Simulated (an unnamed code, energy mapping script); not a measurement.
## Spin model of EuZn2As2 from collinear orders

How strongly do the moments of EuZn2As2 couple under PBEsol+U (6 eV)? The plan is to run several orders and fit a Heisenberg model.

Calculated with the unnamed code; PBEsol with U = 6 eV on Eu f, ortho-atomic projectors; plane waves, U on orthogonalised atomic orbitals unless named otherwise, collinear spin, no spin–orbit coupling.

**1. The starting structure**

The structure is trigonal, space group P-3m1 (No. 164). The conventional cell has a = 4.207 Å, b = 4.207 Å, c = 7.088 Å, α = 90.00°, β = 90.00°, γ = 120.00°. Nearest to Eu lie 6 As at 3.08 Å. Zn has 4 As at 2.53 to 2.59 Å nearest. Nearest to As lie 4 Zn at 2.53 to 2.59 Å and 3 Eu at 3.08 Å. Farther neighbours are not listed.

The cell comes from a database of computed structures, and need not be the one that the compound takes in experiment.

A Hubbard U penalises fractional filling of the shell. It raises the cost of virtual hops to the neighbours, so couplings that rest on such hops usually weaken.

**2. Parallel start in cell A (10 atoms)**

Each cell gets its own parallel run on the same mesh, so that most of the mesh error cancels in the differences.

File input.yaml:

```yaml
crystal:
  lattice:
    - [-4.207007071, 0.0, 0.0]
    - [0.0, 0.0, -7.087597453]
    - [1.0e-09, -7.286749994, 0.0]
  atoms:
    - { symbol: Eu, position: [0.5, 0.0, 0.5], spin: 7.0 }
    - { symbol: Eu, position: [0.0, 0.0, 0.0], spin: 7.0 }
    - { symbol: Zn, position: [0.0, 0.63249327, 0.333333334] }
    - { symbol: Zn, position: [0.499999999, 0.63249327, 0.833333334] }
    - { symbol: Zn, position: [0.500000001, 0.36750673, 0.166666666] }
    - { symbol: Zn, position: [0.0, 0.36750673, 0.666666666] }
    - { symbol: As, position: [0.0, 0.26694687, 0.333333334] }
    - { symbol: As, position: [0.499999999, 0.26694687, 0.833333334] }
    - { symbol: As, position: [0.500000001, 0.73305313, 0.166666666] }
    - { symbol: As, position: [0.0, 0.73305313, 0.666666666] }
magnetization:
  spin_polarized: true
kpoints:
  mp_grid: { grid: [10, 6, 6] }
hamiltonian:
  xc: pbesol
  hubbard:
    sites:
      - { species: Eu, l: f, u_eff: 6.0 }
      - { site: 0, l: f, u_eff: 6.0, starting_ns: [{ spin: up, occupation_matrix: eu1_major }, { spin: down, occupation_matrix: eu1_minor }] }
      - { site: 1, l: f, u_eff: 6.0, starting_ns: [{ spin: up, occupation_matrix: eu1_major }, { spin: down, occupation_matrix: eu1_minor }] }
    projectors: ortho-atomic
    occupation_matrices:
      eu1_major:
        matrix:
          - [0.995, 0.0, 0.0, 0.0, 0.0, 0.0, 0.001]
          - [0.0, 0.992, 0.0, 0.0, -0.002, 0.0, 0.0]
          - [0.0, 0.0, 0.992, -0.002, 0.0, 0.0, 0.0]
          - [0.0, 0.0, -0.002, 0.992, 0.0, 0.0, 0.0]
          - [0.0, -0.002, 0.0, 0.0, 0.992, 0.0, 0.0]
          - [0.0, 0.0, 0.0, 0.0, 0.0, 0.995, 0.0]
          - [0.001, 0.0, 0.0, 0.0, 0.0, 0.0, 0.992]
      eu1_minor:
        matrix:
          - [0.002, 0.0, 0.0, 0.0, 0.0, 0.0, -0.001]
          - [0.0, 0.001, 0.0, 0.0, 0.0, 0.0, 0.0]
          - [0.0, 0.0, 0.001, 0.0, 0.0, 0.0, 0.0]
          - [0.0, 0.0, 0.0, 0.003, 0.0, 0.0, 0.0]
          - [0.0, 0.0, 0.0, 0.0, 0.003, 0.0, 0.0]
          - [0.0, 0.0, 0.0, 0.0, 0.0, 0.001, 0.0]
          - [-0.001, 0.0, 0.0, 0.0, 0.0, 0.0, 0.002]
scf:
  occupations: { method: fermi_dirac, width: 0.1 }
output:
  eigenvalues: true
```

The run is started by

```sh
dft run input.yaml --threads 8 --pin off --max-ram 61440MiB --backend cuda --events-out ev --progress --plain --runs-dir out --max-vram 78GiB
```

Numbers of over 12 decimals in the logs are rounded to 6 here.

What it wrote:

```text
Engine: dft, aarch64-unknown-linux-gnu
Pseudopotentials: kind: paw
Pseudopotential: Eu, paw, valence charge 17, recommended cutoff 420 eV (normal), Eu.paw
Pseudopotential: Zn, paw, valence charge 12, recommended cutoff 420 eV (normal), Zn.paw
Pseudopotential: As, paw, valence charge 15, recommended cutoff 420 eV (normal), As.paw
Functional definition: PBEsol
  exchange = pbesol_x
  correlation = pbesol_c
[...]
Crystal: 10 atoms, lattice volume = 217.273 Å³
Basis set: ecut = 420 eV, 4205 PW (Γ)
Bands: 94, of which v1, the nominal top of the filled ones, is band 71 counted from 1 (70 counted from 0)
Symmetry: 8 space group operations
Space group: P-3m1 (ITA 164), of the structure as read, at distance tolerance 6.0e-5 Å
Magnetic group: BNS 164.85 (UNI 1315), of the structure as read, at distance tolerance 6.0e-5 Å
k-points: 120 of 360
Non-local potential: Eu, projectors of the file, l = 0: 3, l = 1: 2, l = 2: 2, l = 3: 3
Non-local potential: Zn, projectors of the file, l = 0: 2, l = 1: 2, l = 2: 3, l = 3: 1
Non-local potential: As, projectors of the file, l = 0: 2, l = 1: 2, l = 2: 3, l = 3: 1
PAW form: soft (Blöchl's): semilocal exchange-correlation on the pseudo side does not see the compensation charge
PAW frozen core: Eu, regenerated for the run's functional, and the local potential with it (the file was generated under x = pbe(κ = 0.804, μ = 0.219515), c = pbe(β = 0.066725))
PAW frozen core: Zn, regenerated for the run's functional, and the local potential with it (the file was generated under x = pbe(κ = 0.804, μ = 0.219515), c = pbe(β = 0.066725))
PAW frozen core: As, regenerated for the run's functional, and the local potential with it (the file was generated under x = pbe(κ = 0.804, μ = 0.219515), c = pbe(β = 0.066725))
PAW one-centre angular grid: Eu, 590 points (default); XC on 64 Gauss nodes
PAW one-centre angular grid: Zn, 590 points (default); XC on 64 Gauss nodes
PAW one-centre angular grid: As, 590 points (default); XC on 64 Gauss nodes
Initial density: superposition of atomic densities (chi_scale 0.1, normalization cell)
Starting moments: Σ|m| = 14 μB on 2 of 10 sites
Initial wavefunctions: pseudopotential atomic-orbital guess
[...]
Functional: x = pbesol(κ = 0.804, μ = 0.123457), c = pbesol(β = 0.046)
SCF iter   1: F=—  HF=-49709.894553 eV  |F-HF|=—  |Δ(HF+E_count)|=         —  Δρ=2.00e-1 (↑2.00e-1 ↓1.50e-1)  dr2=1.71e1  dr2_m=5.97e1  M=14.043 μB ∫|m|=15.226 μB  β_m=1.00  ethr=3.10e-3  ⟨swp⟩=6.0  Hψ=89579  notcnv=0
preconditioner: auto → Kerker (q_TF=auto, 2.542 Å⁻¹)  [metal: Δε(μ)=0.090 eV  Ē_g=10.414 eV  σ=0.100 eV  W_gap=0.22  n_scr=66 (ndim 8)  ℏωp=24.9 eV  f_vac=0.010  D(μ)=0.51/eV (n_scr^D=0)]
spin=Collinear: Kerker preconditioning applied to the charge; magnetization (m = ρ↑ − ρ↓) channel mixes plain (no charge-response kernel on spin).
SCF iter   2: F=—  HF=-49696.721763 eV  |F-HF|=—  |Δ(HF+E_count)|=    1.32e1  Δρ=3.92e-2 (↑3.92e-2 ↓1.83e-2)  dr2=7.07e0  dr2_m=1.16e0  M=14.003 μB ∫|m|=14.717 μB  β_m=1.00  ethr=3.10e-3  ⟨swp⟩=3.2  Hψ=57811  notcnv=0  defer=1980
[...]
SCF iter  10: F=—  HF=-49710.620584 eV  |F-HF|=—  |Δ(HF+E_count)|=   6.02e-2  Δρ=5.56e-4 (↑5.56e-4 ↓2.64e-4)  dr2=7.51e-4  dr2_m=1.67e-4  M=13.990 μB ∫|m|=14.369 μB  β_m=0.30  ethr=9.46e-7  ⟨swp⟩=2.3  Hψ=37726  notcnv=0  defer=2036
Mixer restart at iter 10: flushing history
spin-set hold released at iteration 10 (site moments contracting): the magnetisation degrees of freedom join the quasi-Newton model from the next iteration; the mixer history was flushed
SCF iter  11: F=—  HF=-49710.647013 eV  |F-HF|=—  |Δ(HF+E_count)|=   2.64e-2  Δρ=2.94e-4 (↑2.29e-4 ↓2.94e-4)  dr2=5.24e-4  dr2_m=3.05e-5  M=13.990 μB ∫|m|=14.371 μB  β_m=0.65  ethr=5.29e-7  ⟨swp⟩=2.2  Hψ=37662  notcnv=0  defer=2036
SCF iter  12: F=—  HF=-49710.676531 eV  |F-HF|=—  |Δ(HF+E_count)|=   2.95e-2  Δρ=1.44e-3 (↑1.44e-3 ↓2.19e-4)  dr2=2.93e-3  dr2_m=1.21e-3  M=13.989 μB ∫|m|=14.361 μB  β_m=0.52  ethr=3.69e-7  ⟨swp⟩=2.8  Hψ=43471  notcnv=0  defer=2036
[...]
SCF 1 converged in 19 iterations: F = -49710.674804 eV  dr2 = 1.32e-8
[...]
SCF converged after 19 iterations
[...]
E_paw        = -26916.338457  (= ΣΔE_a)
  E_vpaw       = -1115.602870  (= ΣTr[D̂ρ^β])
  E_aug_tail   = -0.001279  (compensation charges beyond the density's cutoff)
  E_ewald      = -14654.694186
  E_core_change = 8.228797  (= ΣΔE_core)
  E_smearing   = -0.010618  (= −TS)
  E_closure    = 0.000000  (closes the sum)
  Σ components = -49710.674804   (vs F -49710.674804, Δ=0.00e0)
--- Specified on-site occupations, and those of the state reported ---
  electrons in the specified blocks: 13.9260 specified, 13.9209 found
  site 0 (l=f) ↓: largest change of an orbital's occupation 0.0008; electrons 0.0130 specified, 0.0117 found; spectral distance 0.0011
  site 1 (l=f) ↓: largest change of an orbital's occupation 0.0008; electrons 0.0130 specified, 0.0117 found; spectral distance 0.0011
  site 1 (l=f) ↑: largest change of an orbital's occupation 0.0005; electrons 6.9500 specified, 6.9488 found; spectral distance 0.0011
  site 0 (l=f) ↑: largest change of an orbital's occupation 0.0005; electrons 6.9500 specified, 6.9488 found; spectral distance 0.0011
--- Band table (eV; the first three rows and the last of 240) ---
  k-point 0 ↑: bands = ["-29.8741", "-29.8652", "-24.7773", "-24.7772", "-24.7772", "-24.7771", "-24.7771", "-24.7769", "-24.7766", "-24.7763", "-24.7613", "-24.7612", "-24.7612", "-24.7612", "-24.7612", "-24.7610", "-24.7609", "-24.7609", "-24.7609", "-24.7607", "-24.7605", "-24.7605", "-8.9478", "-8.9017", "-8.8287", "-8.7589", "-8.7082", "-8.7080", "-1.7334", "-0.5676", "-0.5054", "-0.4520", "2.8439", "2.8439", "2 [...]
  k-point 1 ↑: bands = ["-29.8736", "-29.8658", "-24.7773", "-24.7772", "-24.7771", "-24.7771", "-24.7770", "-24.7769", "-24.7767", "-24.7764", "-24.7613", "-24.7613", "-24.7613", "-24.7612", "-24.7611", "-24.7610", "-24.7609", "-24.7609", "-24.7608", "-24.7607", "-24.7606", "-24.7605", "-8.9326", "-8.8969", "-8.8335", "-8.7555", "-8.7249", "-8.7115", "-1.6756", "-0.7147", "-0.4933", "-0.4029", "2.8406", "2.8510", "2 [...]
  k-point 2 ↑: bands = ["-29.8719", "-29.8675", "-24.7773", "-24.7773", "-24.7770", "-24.7770", "-24.7769", "-24.7769", "-24.7768", "-24.7765", "-24.7613", "-24.7613", "-24.7613", "-24.7613", "-24.7610", "-24.7610", "-24.7608", "-24.7608", "-24.7608", "-24.7607", "-24.7606", "-24.7606", "-8.8909", "-8.8839", "-8.8463", "-8.7700", "-8.7462", "-8.7208", "-1.5108", "-0.9783", "-0.4609", "-0.3914", "2.8384", "2.8722", "2 [...]
  k-point 119 ↓: bands = ["-26.7560", "-26.7560", "-24.7827", "-24.7827", "-24.7820", "-24.7820", "-24.7818", "-24.7818", "-24.7816", "-24.7816", "-24.7676", "-24.7676", "-24.7674", "-24.7674", "-24.7673", "-24.7673", "-24.7671", "-24.7671", "-24.7670", "-24.7670", "-24.7665", "-24.7665", "-6.7333", "-6.7333", "-6.5455", "-6.5455", "-6.4495", "-6.4495", "-0.7518", "-0.7518", "-0.1969", "-0.1969", "2.9016", "2.9016",  [...]
Occupation matrices written to <dir>
```

Wall time 5.8 s (1 × NVIDIA GB200 with 8 threads of Arm Neoverse V2, shared host); peak memory 2.1 GiB; 28 s of CPU time.

Spin moment in the sphere by atom:

```csv
atom,spin moment in the sphere (μB)
Eu1,6.89
Eu2,6.89
Zn3,-0.01
Zn4,-0.01
Zn5,-0.01
Zn6,-0.01
As7,-0.03
As8,-0.03
As9,-0.03
As10,-0.03
```

The run ends ferromagnetic.

**3. Run 2 (compensated +−; cell A, 10 atoms)**

This order reverses 4 of the 6 neighbours at 4.21 Å, 0 of the 2 neighbours at 7.09 Å and 4 of the 6 neighbours at 7.29 Å, counted for an average magnetic atom.

input.yaml, as its differences from that of step 2:

```diff
@@ -7,3 +7,3 @@
     - { symbol: Eu, position: [0.5, 0.0, 0.5], spin: 7.0 }
-    - { symbol: Eu, position: [0.0, 0.0, 0.0], spin: 7.0 }
+    - { symbol: Eu, position: [0.0, 0.0, 0.0], spin: -7.0 }
     - { symbol: Zn, position: [0.0, 0.63249327, 0.333333334] }
@@ -26,3 +26,3 @@
       - { site: 0, l: f, u_eff: 6.0, starting_ns: [{ spin: up, occupation_matrix: eu1_major }, { spin: down, occupation_matrix: eu1_minor }] }
-      - { site: 1, l: f, u_eff: 6.0, starting_ns: [{ spin: up, occupation_matrix: eu1_major }, { spin: down, occupation_matrix: eu1_minor }] }
+      - { site: 1, l: f, u_eff: 6.0, starting_ns: [{ spin: up, occupation_matrix: eu1_minor }, { spin: down, occupation_matrix: eu1_major }] }
     projectors: ortho-atomic
```

What it wrote:

```text
[...]
Crystal: 10 atoms, lattice volume = 217.273 Å³
Basis set: ecut = 420 eV, 4205 PW (Γ)
Bands: 94, of which v1, the nominal top of the filled ones, is band 71 counted from 1 (70 counted from 0)
Symmetry: 4 space group operations
[...]
k-points: 120 of 360
[...]
Starting moments: Σ|m| = 14 μB on 2 of 10 sites
Starting magnetic order: antiferromagnet; a translation exchanges its spin sublattices: spin-degenerate at every k-point
[...]
the translation (0.5, 0, 0.5) carries every atom to within crystal.symmetry.tolerance of an atom of its element with the starting moment reversed, but both spin channels are solved: the dense algebra is the device's
SCF iter   1: F=—  HF=-49710.031632 eV  |F-HF|=—  |Δ(HF+E_count)|=         —  Δρ=1.77e-1 (↑1.77e-1 ↓1.77e-1)  dr2=1.72e1  dr2_m=5.97e1  M=-0.000 μB ∫|m|=14.924 μB  β_m=1.00  ethr=3.10e-3  ⟨swp⟩=5.9  Hψ=91518  notcnv=0  defer=137
[...]
spin=Collinear: Resta preconditioning applied to the charge; magnetization (m = ρ↑ − ρ↓) channel mixes plain (no charge-response kernel on spin).
SCF iter   2: F=—  HF=-49696.103937 eV  |F-HF|=—  |Δ(HF+E_count)|=    1.39e1  Δρ=2.87e-2 (↑2.87e-2 ↓2.87e-2)  dr2=4.72e0  dr2_m=1.06e0  M=0.000 μB ∫|m|=14.520 μB  β_m=1.00  ethr=3.10e-3  ⟨swp⟩=3.1  Hψ=66866  notcnv=0  defer=2100
[...]
SCF iter   5: F=—  HF=-49707.998297 eV  |F-HF|=—  |Δ(HF+E_count)|=    4.59e0  Δρ=3.22e-3 (↑3.22e-3 ↓3.22e-3)  dr2=4.97e-2  dr2_m=1.15e-2  M=-0.000 μB ∫|m|=14.289 μB  β_m=0.30  ethr=5.78e-5  ⟨swp⟩=3.0  Hψ=48000  notcnv=0  defer=1800
[...]
SCF iter   6: F=—  HF=-49709.360892 eV  |F-HF|=—  |Δ(HF+E_count)|=    1.36e0  Δρ=3.39e-3 (↑3.39e-3 ↓3.39e-3)  dr2=2.45e-2  dr2_m=1.87e-2  M=-0.000 μB ∫|m|=14.273 μB  β_m=0.61  ethr=3.50e-5  ⟨swp⟩=2.4  Hψ=45223  notcnv=0  defer=1620
[...]
SCF 1 converged in 14 iterations: F = -49710.666598 eV  dr2 = 1.90e-8
[...]
SCF converged after 14 iterations
[...]
E_paw        = -26916.533557  (= ΣΔE_a)
  E_vpaw       = -1115.861265  (= ΣTr[D̂ρ^β])
  E_aug_tail   = -0.001279  (compensation charges beyond the density's cutoff)
  E_ewald      = -14654.694186
  E_core_change = 8.228797  (= ΣΔE_core)
  E_smearing   = -0.009577  (= −TS)
  E_closure    = 0.000000  (closes the sum)
  Σ components = -49710.666598   (vs F -49710.666598, Δ=0.00e0)
--- Specified on-site occupations, and those of the state reported ---
  electrons in the specified blocks: 13.9260 specified, 13.9245 found
[...]
--- Band table (eV; the first three rows and the last of 240) ---
[...]
Occupation matrices written to <dir>
```

It took 4.7 s on 1 × NVIDIA GB200 with 8 threads; peak memory 2.2 GiB; 24 s of CPU time.

Spin moment in the sphere by atom:

```csv
atom,spin moment in the sphere (μB)
Eu1,6.89
Eu2,-6.89
Zn3,0.00
Zn4,0.00
Zn5,0.00
Zn6,0.00
As7,0.00
As8,0.00
As9,0.00
As10,0.00
```

The run ends antiferromagnetic, 3.84 meV a magnetic atom above the parallel order of its cell (energies taken at zero occupation width, not the printed F).

**4. Order 3: parallel, cell B of 10 atoms**

The parallel order again, as the reference for this cell.

This run holds the same structure in another cell (b 7.088 → 7.287 Å, c 7.287 → 8.242 Å, α 90.0 → 116.2°, β 90.0 → 104.8°).

File input.yaml:

```yaml
crystal:
  lattice:
    - [-4.207007071, 0.0, 0.0]
    - [-1.0e-09, 7.286749994, 0.0]
    - [2.103503536, -3.643374997, -7.087597453]
  atoms:
    - { symbol: Eu, position: [0.0, 0.0, 0.0], spin: 7.0 }
    - { symbol: Eu, position: [0.5, 0.5, 0.0], spin: 7.0 }
    - { symbol: Zn, position: [0.316246634, 0.982913302, 0.63249327] }
    - { symbol: Zn, position: [0.816246635, 0.482913302, 0.63249327] }
    - { symbol: Zn, position: [0.683753366, 0.017086698, 0.36750673] }
    - { symbol: Zn, position: [0.183753365, 0.517086698, 0.36750673] }
    - { symbol: As, position: [0.133473434, 0.800140101, 0.26694687] }
    - { symbol: As, position: [0.633473435, 0.300140102, 0.26694687] }
    - { symbol: As, position: [0.866526565, 0.199859898, 0.73305313] }
    - { symbol: As, position: [0.366526565, 0.699859898, 0.73305313] }
magnetization:
  spin_polarized: true
kpoints:
  mp_grid: { grid: [11, 7, 11] }
hamiltonian:
  xc: pbesol
  hubbard:
    sites:
      - { species: Eu, l: f, u_eff: 6.0 }
      - { site: 0, l: f, u_eff: 6.0, starting_ns: [{ spin: up, occupation_matrix: eu1_major }, { spin: down, occupation_matrix: eu1_minor }] }
      - { site: 1, l: f, u_eff: 6.0, starting_ns: [{ spin: up, occupation_matrix: eu1_major }, { spin: down, occupation_matrix: eu1_minor }] }
    projectors: ortho-atomic
    occupation_matrices:
      eu1_major:
        matrix:
          - [0.995, 0.0, 0.0, 0.0, 0.0, 0.0, 0.001]
          - [0.0, 0.992, 0.0, 0.0, -0.002, 0.0, 0.0]
          - [0.0, 0.0, 0.992, -0.002, 0.0, 0.0, 0.0]
          - [0.0, 0.0, -0.002, 0.992, 0.0, 0.0, 0.0]
          - [0.0, -0.002, 0.0, 0.0, 0.992, 0.0, 0.0]
          - [0.0, 0.0, 0.0, 0.0, 0.0, 0.995, 0.0]
          - [0.001, 0.0, 0.0, 0.0, 0.0, 0.0, 0.992]
      eu1_minor:
        matrix:
          - [0.002, 0.0, 0.0, 0.0, 0.0, 0.0, -0.001]
          - [0.0, 0.001, 0.0, 0.0, 0.0, 0.0, 0.0]
          - [0.0, 0.0, 0.001, 0.0, 0.0, 0.0, 0.0]
          - [0.0, 0.0, 0.0, 0.003, 0.0, 0.0, 0.0]
          - [0.0, 0.0, 0.0, 0.0, 0.003, 0.0, 0.0]
          - [0.0, 0.0, 0.0, 0.0, 0.0, 0.001, 0.0]
          - [-0.001, 0.0, 0.0, 0.0, 0.0, 0.0, 0.002]
scf:
  occupations: { method: fermi_dirac, width: 0.1 }
output:
  eigenvalues: true
```

What it wrote:

```text
[...]
Crystal: 10 atoms, lattice volume = 217.273 Å³
Basis set: ecut = 420 eV, 4197 PW (Γ)
Bands: 94, of which v1, the nominal top of the filled ones, is band 71 counted from 1 (70 counted from 0)
Symmetry: 8 space group operations
[...]
k-points: 234 of 847
[...]
Starting moments: Σ|m| = 14 μB on 2 of 10 sites
[...]
E_vpaw       = -1115.618391  (= ΣTr[D̂ρ^β])
  E_aug_tail   = -0.001279  (compensation charges beyond the density's cutoff)
  E_ewald      = -14654.694186
  E_core_change = 8.228797  (= ΣΔE_core)
  E_smearing   = -0.010202  (= −TS)
  E_closure    = 0.000000  (closes the sum)
  Σ components = -49710.675116   (vs F -49710.675116, Δ=0.00e0)
--- Specified on-site occupations, and those of the state reported ---
  electrons in the specified blocks: 13.9260 specified, 13.9209 found
[...]
--- Band table (eV; the first three rows and the last of 468) ---
[...]
Occupation matrices written to <dir>
[key lines of the parts left out:]
SCF converged after 19 iterations
```

It took 18 s on 1 × NVIDIA GB200 with 8 threads; peak memory 2.8 GiB.

The run ends ferromagnetic. For each magnetic atom its energy differs from the parallel run of the first cell by -0.26 meV, an error that one common reference would have brought in.

**5. Compensated +− start in cell B (10 atoms)**

This order reverses 4 of the 6 neighbours at 4.21 Å, 2 of the 2 neighbours at 7.09 Å and 4 of the 6 neighbours at 7.29 Å, counted for an average magnetic atom.

input.yaml, as its differences from that of step 4:

```diff
@@ -7,3 +7,3 @@
     - { symbol: Eu, position: [0.0, 0.0, 0.0], spin: 7.0 }
-    - { symbol: Eu, position: [0.5, 0.5, 0.0], spin: 7.0 }
+    - { symbol: Eu, position: [0.5, 0.5, 0.0], spin: -7.0 }
     - { symbol: Zn, position: [0.316246634, 0.982913302, 0.63249327] }
@@ -26,3 +26,3 @@
       - { site: 0, l: f, u_eff: 6.0, starting_ns: [{ spin: up, occupation_matrix: eu1_major }, { spin: down, occupation_matrix: eu1_minor }] }
-      - { site: 1, l: f, u_eff: 6.0, starting_ns: [{ spin: up, occupation_matrix: eu1_major }, { spin: down, occupation_matrix: eu1_minor }] }
+      - { site: 1, l: f, u_eff: 6.0, starting_ns: [{ spin: up, occupation_matrix: eu1_minor }, { spin: down, occupation_matrix: eu1_major }] }
     projectors: ortho-atomic
```

What it wrote:

```text
[...]
Crystal: 10 atoms, lattice volume = 217.273 Å³
Basis set: ecut = 420 eV, 4197 PW (Γ)
Bands: 94, of which v1, the nominal top of the filled ones, is band 71 counted from 1 (70 counted from 0)
Symmetry: 4 space group operations
[...]
k-points: 234 of 847
[...]
Starting moments: Σ|m| = 14 μB on 2 of 10 sites
[...]
E_vpaw       = -1115.876238  (= ΣTr[D̂ρ^β])
  E_aug_tail   = -0.001279  (compensation charges beyond the density's cutoff)
  E_ewald      = -14654.694186
  E_core_change = 8.228797  (= ΣΔE_core)
  E_smearing   = -0.009014  (= −TS)
  E_closure    = 0.000000  (closes the sum)
  Σ components = -49710.665860   (vs F -49710.665860, Δ=0.00e0)
--- Specified on-site occupations, and those of the state reported ---
  electrons in the specified blocks: 13.9260 specified, 13.9245 found
[...]
--- Band table (eV; the first three rows and the last of 468) ---
[...]
Occupation matrices written to <dir>
[key lines of the parts left out:]
SCF converged after 14 iterations
```

Elapsed: 14 s, on 1 × NVIDIA GB200 with 8 threads; peak memory 2.7 GiB.

The run ends antiferromagnetic, 4.33 meV a magnetic atom above the parallel order of its cell (energies taken at zero occupation width, not the printed F).

(Part 1 of 2 ends here.)

[Logs and program files are shortened in this print: banners, set-up blocks, solver, clock and traceback lines can be left out without a mark of their own.]

[Logs are printed without paths, hosts, clocks, repeated set-up lines and the standing remarks that a program may print on its own settings, such as how far it seeks lower states.]

[Hosts, paths, dates, database ids (printed as entryN), source tags and the programs' standing remarks are cut or masked in the printed files.]

[Where a cell is said to come from a database of computed structures, the database is the Materials Project.]
